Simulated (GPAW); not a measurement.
Consider CdS (Greenockite, P6_3mc).

```xyz
4
Lattice="4.1500 0.0000 0.0000 -2.0750 3.5940 0.0000 0.0000 0.0000 6.7370" Properties=species:S:1:pos:R:3 pbc="T T T"
Cd    2.0750    1.1980    3.3685
Cd    0.0000    2.3960    0.0000
S     2.0750    1.1980    5.8949
S     0.0000    2.3960    2.5264
```

Absorber: atom 3, with 1 Cd at 2.53 Å and 3 Cd at 2.54 Å (tetrahedral, site symmetry 3m). Method: GPAW, LDA, full core hole (charged cell), 12-atom cell with 7.2 Å between holes, 4×4×4 k points, dipole transitions, Gaussian full width 0.9 eV up to 4 eV, rising linearly to 3.5 eV at 25 eV.

The database entry behind the starting cell differs from later determinations by our own check (about 0.35 % long), so it need not match the best structure at ambient conditions.

Question: Predict the near-edge structure at the S K edge.

Main maxima up to 24 eV above the zero (height): 2.9 eV (2.10), 4.4 eV (2.06), 6.2 eV (1.77), 8.9 eV (0.78) and 13.9 eV (1.25). A K edge sees empty p states on the absorber. The total-energy difference plus the lowest empty eigenvalue puts the zero at 2472.99 eV. One term is added: -16.82 eV, since the hole is spin-paired here and a spin-polarised one costs that much less in the free atom (computed apart). The photon energy is then 2456.17 eV. The functional and the charged cell's background leave an error in such absolute values: in the free atom LDA prices this hole 9.1 eV below PBE (computed apart), and PBE is itself good to a few eV.

The S K spectrum (energy from the lowest empty level; intensity scaled to a mean of 1 over the first 20 eV; polarised curves are means over the symmetry-equivalent atoms):

```
E (eV)  isotropic  ε ⊥ c  ε ∥ c
  -2.0       0.00   0.00   0.00
  -1.0       0.00   0.00   0.00
   0.0       0.00   0.00   0.00
   1.0       0.16   0.17   0.13
   2.0       0.97   1.03   0.86
   3.0       2.07   1.99   2.24
   4.0       1.69   1.76   1.56
   5.0       1.56   1.67   1.35
   6.0       1.72   1.52   2.11
   7.0       1.27   1.19   1.42
   8.0       0.70   0.84   0.42
   9.0       0.78   0.88   0.59
  10.0       0.56   0.50   0.70
  11.0       0.54   0.44   0.75
  12.0       0.79   0.75   0.87
  13.0       1.11   1.13   1.07
  14.0       1.25   1.31   1.13
  15.0       1.13   1.18   1.05
  16.0       0.98   0.96   1.01
  17.0       0.84   0.80   0.92
  18.0       0.73   0.72   0.77
  19.0       0.67   0.69   0.64
  20.0       0.69   0.74   0.61
  21.0       0.78   0.82   0.71
  22.0       0.93   0.93   0.92
  23.0       1.07   1.05   1.11
  24.0       1.17   1.16   1.20
  25.0       1.21   1.21   1.21
  26.0       1.19   1.19   1.19
  27.0       1.12   1.10   1.17
  28.0       1.07   1.03   1.15
  29.0       1.06   1.03   1.12
  30.0       1.07   1.07   1.07
  31.0       1.07   1.09   1.02
  32.0       1.02   1.05   0.96
```

The mesh is coarse (0.26 Å⁻¹ between points), so small maxima may be mesh ripples. Lifetime broadening is put in by hand, and intensities beyond about 20 eV depend on it and on the partial waves. The structure is a published determination, not relaxed.

Measured cost of the runs behind these results (GPAW, LDA, CdS, cutoff 430 eV), all on 4 MPI ranks of AMD EPYC 7R13 (Zen 3), shared host:

| run | atoms | k-mesh | spectrum's k-mesh | empty bands | core hole | wall time |
| --- | --- | --- | --- | --- | --- | --- |
| SCF | 4 | 7×7×4 | – | – | – | 12 s |
| core-level spectrum | 12 | 3×3×3 | 4×4×4 | 182 | FCH | 3.3 min |

[Banner, clock and machine lines of the logs are left out without a mark of their own.]

[Logs are printed without paths, hosts, clocks, repeated set-up lines and the standing remarks that a program may print on its own settings, such as how far it seeks lower states.]

[Hosts, paths, dates, database ids (printed as entryN), source tags and the programs' standing remarks are cut or masked in the printed files.]

[Lists of maxima count a maximum above −3 eV only where it reaches 4 % of the highest in the window and stands out from its surroundings by 2 % of it (1.5 % where it reaches 55 %); shoulders and weaker maxima are passed over, and of the rest the first, up to two pre-edge ones and the few strongest are named.]
